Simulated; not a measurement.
## The complex V_N-V_Be in Be3N2 (P6_3/mmc) at charge +1

Aim: the structure, spin and electronic states of V_N-V_Be in Be3N2 (P6_3/mmc) with charge +1. The model is a cell of 120 host atoms with 1 N and 1 Be taken out.

Calculated with an electronic-structure code; plane-wave PAW DFT, PBEsol; relaxation and single points of a defect supercell at fixed charge in a uniform background.

### 1. Set-up

The cell holds 118 atoms: 71 Be and 47 N. Its edges and angles: a = 9.829 Å, b = 9.829 Å, c = 9.710 Å, α = 90.0°, β = 90.0°, γ = 120.0°. It derives from Be3N2 (space group P6_3/mmc). Nearest the centre at fractional (0.500, 0.583, 0.539): Be100 at 1.82 Å, Be42 at 1.82 Å, Be94 at 2.20 Å, N54 at 2.20 Å, N111 at 2.20 Å, Be6 at 2.20 Å, Be105 at 2.21 Å, N116 at 2.21 Å. The cell carries charge +1.

Screening for the image-charge correction: ε∞ = (4.54, 4.54, 5.47), ε0 = (11.71, 11.71, 32.82), from a response run on this crystal (DFPT, PBEsol) at that run's own cell.

The cell's shortest repeat is 9.7 Å.

### 2. Relaxation, PBEsol

Each atom starts 0.05 Å or so off its site in a random direction: a symmetric start keeps its symmetry, and would miss off-centre moves and Jahn–Teller distortions. Forces are taken at one point at (¼, ¼, ¼). The cell holds 1 electron fewer than the neutral one, with a uniform background that keeps it neutral on the whole.

The input, qp1.relax/input.yaml:

```yaml
crystal:
  lattice:
    - [8.51188336, 4.91433815, 0.0]
    - [-8.51188336, 4.91433815, 0.0]
    - [0.0, 0.0, 9.71005664]
  atoms:
    - { symbol: Be, position: [0.0, 0.33333333, 0.07824696] }
    - { symbol: Be, position: [0.16666667, 0.16666667, 0.07824696] }
    - { symbol: Be, position: [0.33333333, 0.0, 0.07824696] }
    - { symbol: Be, position: [0.0, 0.16666667, 0.57824696] }
    - { symbol: Be, position: [0.16666667, 0.0, 0.57824696] }
    - { symbol: Be, position: [0.33333333, 0.33333333, 0.57824696] }
    - { symbol: Be, position: [0.0, 0.16666667, 0.92175304] }
    - { symbol: Be, position: [0.16666667, 0.0, 0.92175304] }
    - { symbol: Be, position: [0.33333333, 0.33333333, 0.92175304] }
    - { symbol: Be, position: [0.0, 0.33333333, 0.42175304] }
    - { symbol: Be, position: [0.16666667, 0.16666667, 0.42175304] }
    - { symbol: Be, position: [0.33333333, 0.0, 0.42175304] }
    - { symbol: Be, position: [0.0, 0.0, 0.25] }
    - { symbol: Be, position: [0.16666667, 0.33333333, 0.25] }
    - { symbol: Be, position: [0.33333333, 0.16666667, 0.25] }
    - { symbol: Be, position: [0.0, 0.0, 0.75] }
    - { symbol: Be, position: [0.16666667, 0.33333333, 0.75] }
    - { symbol: Be, position: [0.33333333, 0.16666667, 0.75] }
    - { symbol: "N", position: [0.0, 0.0, 0.0] }
    - { symbol: "N", position: [0.16666667, 0.33333333, 0.0] }
    - { symbol: "N", position: [0.33333333, 0.16666667, 0.0] }
    - { symbol: "N", position: [0.0, 0.0, 0.5] }
    - { symbol: "N", position: [0.16666667, 0.33333333, 0.5] }
    - { symbol: "N", position: [0.33333333, 0.16666667, 0.5] }
    - { symbol: "N", position: [0.0, 0.33333333, 0.25] }
    - { symbol: "N", position: [0.16666667, 0.16666667, 0.25] }
    - { symbol: "N", position: [0.33333333, 0.0, 0.25] }
    - { symbol: "N", position: [0.0, 0.16666667, 0.75] }
    - { symbol: "N", position: [0.16666667, 0.0, 0.75] }
    - { symbol: "N", position: [0.33333333, 0.33333333, 0.75] }
    - { symbol: Be, position: [0.0, 0.83333333, 0.07824696] }
    - { symbol: Be, position: [0.16666667, 0.66666667, 0.07824696] }
    - { symbol: Be, position: [0.33333333, 0.5, 0.07824696] }
    - { symbol: Be, position: [0.0, 0.66666667, 0.57824696] }
    - { symbol: Be, position: [0.16666667, 0.5, 0.57824696] }
    - { symbol: Be, position: [0.33333333, 0.83333333, 0.57824696] }
    - { symbol: Be, position: [0.0, 0.66666667, 0.92175304] }
    - { symbol: Be, position: [0.16666667, 0.5, 0.92175304] }
    - { symbol: Be, position: [0.33333333, 0.83333333, 0.92175304] }
    - { symbol: Be, position: [0.0, 0.83333333, 0.42175304] }
    - { symbol: Be, position: [0.16666667, 0.66666667, 0.42175304] }
    - { symbol: Be, position: [0.33333333, 0.5, 0.42175304] }
    - { symbol: Be, position: [0.0, 0.5, 0.25] }
    - { symbol: Be, position: [0.16666667, 0.83333333, 0.25] }
    - { symbol: Be, position: [0.33333333, 0.66666667, 0.25] }
    - { symbol: Be, position: [0.0, 0.5, 0.75] }
    - { symbol: Be, position: [0.16666667, 0.83333333, 0.75] }
    - { symbol: Be, position: [0.33333333, 0.66666667, 0.75] }
    - { symbol: "N", position: [0.0, 0.5, 0.0] }
    - { symbol: "N", position: [0.16666667, 0.83333333, 0.0] }
    - { symbol: "N", position: [0.33333333, 0.66666667, 0.0] }
    - { symbol: "N", position: [0.0, 0.5, 0.5] }
    - { symbol: "N", position: [0.16666667, 0.83333333, 0.5] }
    - { symbol: "N", position: [0.33333333, 0.66666667, 0.5] }
    - { symbol: "N", position: [0.0, 0.83333333, 0.25] }
    - { symbol: "N", position: [0.16666667, 0.66666667, 0.25] }
    - { symbol: "N", position: [0.33333333, 0.5, 0.25] }
    - { symbol: "N", position: [0.0, 0.66666667, 0.75] }
    - { symbol: "N", position: [0.16666667, 0.5, 0.75] }
    - { symbol: "N", position: [0.33333333, 0.83333333, 0.75] }
    - { symbol: Be, position: [0.5, 0.33333333, 0.07824696] }
    - { symbol: Be, position: [0.66666667, 0.16666667, 0.07824696] }
    - { symbol: Be, position: [0.83333333, 0.0, 0.07824696] }
    - { symbol: Be, position: [0.5, 0.16666667, 0.57824696] }
    - { symbol: Be, position: [0.66666667, 0.0, 0.57824696] }
    - { symbol: Be, position: [0.83333333, 0.33333333, 0.57824696] }
    - { symbol: Be, position: [0.5, 0.16666667, 0.92175304] }
    - { symbol: Be, position: [0.66666667, 0.0, 0.92175304] }
    - { symbol: Be, position: [0.83333333, 0.33333333, 0.92175304] }
    - { symbol: Be, position: [0.5, 0.33333333, 0.42175304] }
    - { symbol: Be, position: [0.66666667, 0.16666667, 0.42175304] }
    - { symbol: Be, position: [0.83333333, 0.0, 0.42175304] }
    - { symbol: Be, position: [0.5, 0.0, 0.25] }
    - { symbol: Be, position: [0.66666667, 0.33333333, 0.25] }
    - { symbol: Be, position: [0.83333333, 0.16666667, 0.25] }
    - { symbol: Be, position: [0.5, 0.0, 0.75] }
    - { symbol: Be, position: [0.66666667, 0.33333333, 0.75] }
    - { symbol: Be, position: [0.83333333, 0.16666667, 0.75] }
    - { symbol: "N", position: [0.5, 0.0, 0.0] }
    - { symbol: "N", position: [0.66666667, 0.33333333, 0.0] }
    - { symbol: "N", position: [0.83333333, 0.16666667, 0.0] }
    - { symbol: "N", position: [0.5, 0.0, 0.5] }
    - { symbol: "N", position: [0.66666667, 0.33333333, 0.5] }
    - { symbol: "N", position: [0.83333333, 0.16666667, 0.5] }
    - { symbol: "N", position: [0.5, 0.33333333, 0.25] }
    - { symbol: "N", position: [0.66666667, 0.16666667, 0.25] }
    - { symbol: "N", position: [0.83333333, 0.0, 0.25] }
    - { symbol: "N", position: [0.5, 0.16666667, 0.75] }
    - { symbol: "N", position: [0.66666667, 0.0, 0.75] }
    - { symbol: "N", position: [0.83333333, 0.33333333, 0.75] }
    - { symbol: Be, position: [0.5, 0.83333333, 0.07824696] }
    - { symbol: Be, position: [0.66666667, 0.66666667, 0.07824696] }
    - { symbol: Be, position: [0.83333333, 0.5, 0.07824696] }
    - { symbol: Be, position: [0.66666667, 0.5, 0.57824696] }
    - { symbol: Be, position: [0.83333333, 0.83333333, 0.57824696] }
    - { symbol: Be, position: [0.5, 0.66666667, 0.92175304] }
    - { symbol: Be, position: [0.66666667, 0.5, 0.92175304] }
    - { symbol: Be, position: [0.83333333, 0.83333333, 0.92175304] }
    - { symbol: Be, position: [0.5, 0.83333333, 0.42175304] }
    - { symbol: Be, position: [0.66666667, 0.66666667, 0.42175304] }
    - { symbol: Be, position: [0.83333333, 0.5, 0.42175304] }
    - { symbol: Be, position: [0.5, 0.5, 0.25] }
    - { symbol: Be, position: [0.66666667, 0.83333333, 0.25] }
    - { symbol: Be, position: [0.83333333, 0.66666667, 0.25] }
    - { symbol: Be, position: [0.5, 0.5, 0.75] }
    - { symbol: Be, position: [0.66666667, 0.83333333, 0.75] }
    - { symbol: Be, position: [0.83333333, 0.66666667, 0.75] }
    - { symbol: "N", position: [0.5, 0.5, 0.0] }
    - { symbol: "N", position: [0.66666667, 0.83333333, 0.0] }
    - { symbol: "N", position: [0.83333333, 0.66666667, 0.0] }
    - { symbol: "N", position: [0.66666667, 0.83333333, 0.5] }
    - { symbol: "N", position: [0.83333333, 0.66666667, 0.5] }
    - { symbol: "N", position: [0.5, 0.83333333, 0.25] }
    - { symbol: "N", position: [0.66666667, 0.66666667, 0.25] }
    - { symbol: "N", position: [0.83333333, 0.5, 0.25] }
    - { symbol: "N", position: [0.5, 0.66666667, 0.75] }
    - { symbol: "N", position: [0.66666667, 0.5, 0.75] }
    - { symbol: "N", position: [0.83333333, 0.83333333, 0.75] }
  host:
    repeats: [2, 2, 1]
    atoms:
      - { symbol: Be, position: [0.0, 0.66666667, 0.07824696] }
      - { symbol: Be, position: [0.33333333, 0.33333333, 0.07824696] }
      # ... 28 more atoms of the perfect host
total_charge: 1
basis:
  ecutwfc: 420
  xc_grid: 2
hamiltonian:
  xc: pbesol
kpoints:
  mp_grid: { grid: [1, 1, 1], shift: [0.25, 0.25, 0.25] }
scf:
  occupations: { method: fixed }
  max_iter: 80
output:
  forces: true
  charged_corrections:
    epsilon: [4.54, 4.54, 5.47]
    static_epsilon: [11.71, 11.71, 32.82]
    defect_position: [0.5, 0.583333, 0.539123]
relax:
  f_tol: 0.02
  max_steps: 80
  random_displacement: { amplitude: 0.05, seed: 5618 }
checkpoint:
  write: "../qp1.relax.run"
  compress: false
  write_wavefunctions: true
  write_every: 100000
```

Run with:

```
$ dft run input.yaml --threads 4 --pin off --max-ram 7536MiB --backend cpu --events-out ev --progress --plain --runs-dir out
```

Numbers of over 12 decimals in the logs are rounded to 6 here.

Output:

```text
[... repeated set-up lines and file paths are left out, and long positions are rounded to six places ...]
Engine: dft, aarch64-unknown-linux-gnu
Pseudopotentials: kind: paw
Pseudopotential: Be, paw, valence charge 2, recommended cutoff 420 eV (normal), Be.paw
Pseudopotential: N, paw, valence charge 5, recommended cutoff 420 eV (normal), N.paw
Functional definition: PBEsol
  exchange = pbesol_x
  correlation = pbesol_c
Crystal: 118 atoms, lattice volume = 812.349 Å³
Basis set: ecut = 420 eV, 15933 PW (Γ), exchange–correlation on 144×144×144 points (8 copies of the dense FFT grid, shifted against one another)
Bands: 306, of which v1, the nominal top of the filled ones, is band 188 counted from 1 (187 counted from 0)
Symmetry: 1 space group operations
k-points: 1
Non-local potential: Be, projectors of the file, l = 0: 2, l = 1: 2, l = 2: 1
Non-local potential: N, projectors of the file, l = 0: 2, l = 1: 2, l = 2: 1
PAW form: soft (Blöchl's): semilocal exchange-correlation on the pseudo side does not see the compensation charge
PAW frozen core: Be, regenerated for the run's functional, and the local potential with it (the file was generated under x = pbe(κ = 0.804, μ = 0.219515), c = pbe(β = 0.066725))
PAW frozen core: N, regenerated for the run's functional, and the local potential with it (the file was generated under x = pbe(κ = 0.804, μ = 0.219515), c = pbe(β = 0.066725))
PAW one-centre angular grid: Be, 110 points (default); XC on 64 Gauss nodes
PAW one-centre angular grid: N, 110 points (default); XC on 64 Gauss nodes
Initial density: superposition of atomic densities (neutral atoms scaled as one to the charged cell's electrons: chi_scale 0, normalization atom), corrected by the library's trained network
Initial wavefunctions: pseudopotential atomic-orbital guess
Functional: x = pbesol(κ = 0.804, μ = 0.123457), c = pbesol(β = 0.046)
SCF iter   1: F=—  HF=-24335.458642 eV  |F-HF|=—  |Δ(HF+E_count)|=         —  Δρ=1.98e-2  dr2=5.68e0  ethr=1.77e-3  ⟨swp⟩=6.0  Hψ=1268  notcnv=0  defer=115
preconditioner: auto → Resta (q_TF=auto, 2.400 Å⁻¹)  ε∞=3.7  [insulator: Δε(μ)=0.254 eV  Ē_g=15.272 eV  n_scr=198 (ndim 8)  ℏωp=25.3 eV  f_vac=0.000  ε∞_Penn≈3.7]
SCF iter   2: F=—  HF=-24335.989160 eV  |F-HF|=—  |Δ(HF+E_count)|=   5.31e-1  Δρ=2.11e-2  dr2=7.74e0  ethr=1.51e-3  ⟨swp⟩=2.0  Hψ=404  notcnv=0  defer=115
SCF iter   3: F=—  HF=-24334.870755 eV  |F-HF|=—  |Δ(HF+E_count)|=    1.12e0  Δρ=8.76e-3  dr2=1.42e0  ethr=1.51e-3  ⟨swp⟩=2.0  Hψ=339  notcnv=0  defer=116
SCF iter   4: F=—  HF=-24335.203596 eV  |F-HF|=—  |Δ(HF+E_count)|=   3.33e-1  Δρ=1.92e-2  dr2=5.63e0  ethr=3.79e-4  ⟨swp⟩=3.0  Hψ=459  notcnv=0  defer=116  recentre
SCF iter   5: F=—  HF=-24334.779342 eV  |F-HF|=—  |Δ(HF+E_count)|=   4.24e-1  Δρ=7.77e-3  dr2=1.06e0  ethr=3.79e-4  ⟨swp⟩=3.0  Hψ=341  notcnv=0  defer=116
SCF iter   6: F=—  HF=-24334.737932 eV  |F-HF|=—  |Δ(HF+E_count)|=   4.14e-2  Δρ=5.48e-3  dr2=3.31e-1  ethr=2.82e-4  ⟨swp⟩=1.0  Hψ=194  notcnv=0  defer=116
SCF iter   7: F=—  HF=-24334.724243 eV  |F-HF|=—  |Δ(HF+E_count)|=   1.37e-2  Δρ=2.44e-3  dr2=9.49e-2  ethr=8.81e-5  ⟨swp⟩=2.0  Hψ=316  notcnv=0  defer=116
SCF iter   8: F=—  HF=-24334.724308 eV  |F-HF|=—  |Δ(HF+E_count)|=   6.52e-5  Δρ=6.27e-3  dr2=4.77e-1  ethr=2.52e-5  ⟨swp⟩=2.0  Hψ=195  notcnv=0  defer=114  recentre
SCF iter   9: F=—  HF=-24334.720885 eV  |F-HF|=—  |Δ(HF+E_count)|=   3.42e-3  Δρ=1.56e-3  dr2=4.36e-2  ethr=2.52e-5  ⟨swp⟩=1.0  Hψ=194  notcnv=0  defer=114
SCF iter  10: F=—  HF=-24334.721224 eV  |F-HF|=—  |Δ(HF+E_count)|=   3.39e-4  Δρ=3.67e-3  dr2=1.82e-1  ethr=1.16e-5  ⟨swp⟩=2.0  Hψ=196  notcnv=0  defer=115  recentre
[...]
SCF iter  71: F=—  HF=-24334.718240 eV  |F-HF|=—  |Δ(HF+E_count)|=   1.59e-3  Δρ=1.11e-2  dr2=1.67e0  ethr=6.34e-8  ⟨swp⟩=3.0  Hψ=341  notcnv=0  defer=114  recentre
SCF iter  72: F=—  HF=-24334.716646 eV  |F-HF|=—  |Δ(HF+E_count)|=   1.59e-3  Δρ=1.23e-4  dr2=2.02e-4  ethr=6.34e-8  ⟨swp⟩=2.0  Hψ=195  notcnv=0  defer=114
SCF iter  73: F=—  HF=-24334.716646 eV  |F-HF|=—  |Δ(HF+E_count)|=   8.08e-8  Δρ=1.19e-4  dr2=1.89e-4  ethr=5.38e-8  ⟨swp⟩=1.0  Hψ=194  notcnv=0  defer=114
SCF iter  74: F=—  HF=-24334.716646 eV  |F-HF|=—  |Δ(HF+E_count)|=   6.00e-7  Δρ=1.20e-4  dr2=1.95e-4  ethr=5.04e-8  ⟨swp⟩=1.0  Hψ=194  notcnv=0  defer=114
SCF iter  75: F=—  HF=-24334.716646 eV  |F-HF|=—  |Δ(HF+E_count)|=   1.15e-7  Δρ=1.18e-4  dr2=1.88e-4  ethr=5.04e-8  ⟨swp⟩=1.0  Hψ=194  notcnv=0  defer=114
SCF iter  76: F=—  HF=-24334.716647 eV  |F-HF|=—  |Δ(HF+E_count)|=   1.18e-6  Δρ=1.24e-4  dr2=2.07e-4  ethr=5.00e-8  ⟨swp⟩=1.0  Hψ=194  notcnv=0  defer=114
SCF iter  77: F=—  HF=-24334.716647 eV  |F-HF|=—  |Δ(HF+E_count)|=   1.44e-7  Δρ=1.23e-4  dr2=2.03e-4  ethr=5.00e-8  ⟨swp⟩=1.0  Hψ=194  notcnv=0  defer=114
SCF iter  78: F=—  HF=-24334.716648 eV  |F-HF|=—  |Δ(HF+E_count)|=   1.57e-6  Δρ=1.28e-4  dr2=2.21e-4  ethr=5.00e-8  ⟨swp⟩=1.0  Hψ=504  notcnv=0
SCF iter  79: F=—  HF=-24334.718201 eV  |F-HF|=—  |Δ(HF+E_count)|=   1.55e-3  Δρ=1.11e-2  dr2=1.67e0  ethr=5.00e-8  ⟨swp⟩=1.0  Hψ=651  notcnv=0  recentre
SCF iter  80: F=—  HF=-24334.716646 eV  |F-HF|=—  |Δ(HF+E_count)|=   1.56e-3  Δρ=1.20e-4  dr2=1.95e-4  ethr=5.00e-8  ⟨swp⟩=1.0  Hψ=651  notcnv=0
Error: did not converge after 80 iterations: dr2 = 1.95e-4 (threshold 1.00e-5), under the density mixer `msr1`, which `scf.mixing.algorithm: auto` chose by the deck's other keys (type `scf.mixing.algorithm: msr1` to keep it); [...]
```

The job ended after 61 s (4 threads of Arm Neoverse V1, shared host; peak memory 1.5 GiB).

Reading the cycles: dr2 is the Hartree energy of the density residual (eV), the measure of convergence; HF is the Harris–Foulkes estimate of the energy, which meets the free energy F at convergence.

Residual by cycle:

cycle, log10 residual and a bar from the least value:
```
        1        0.8 ##############################
        8       -0.3 #######################
       15       -1.2 #################
       23       -2.8 ######
       30       -3.5 #
       37       -2.7 #######
       44       -3.5 ##
       51       -3.5 ##
       58       -3.5 ##
       66       -3.6 #
       73       -3.7 
       80       -3.7
```

The run stopped without converging, so none of its numbers is a property of the system.

After 80 cycles the residual stands at 1.9e-4, against 2.6e-4 at cycle 41 and a least value of 1.9e-4. The cap of 80 cycles in the input ended the loop.

The program's message: “Error: did not converge after 80 iterations: dr2 = 1.95e-4 (threshold 1.00e-5), under the density mixer `msr1`, which `scf.mixing.algorithm: auto` chose by the deck's other keys (type `scf.mixing.algo …”

[end of part 1 of 3]

[Logs are printed without paths, hosts, clocks, repeated set-up lines and the standing remarks that a program may print on its own settings, such as how far it seeks lower states.]

[Hosts, paths, dates, database ids (printed as entryN), source tags and the programs' standing remarks are cut or masked in the printed files.]

[A defect's name tells the site on which it was built; relaxed atoms can leave that site.]

[For some hosts the program warned that the k-mesh of the response run may be too coarse for force constants and the static dielectric constant; such warnings are not shown here.]
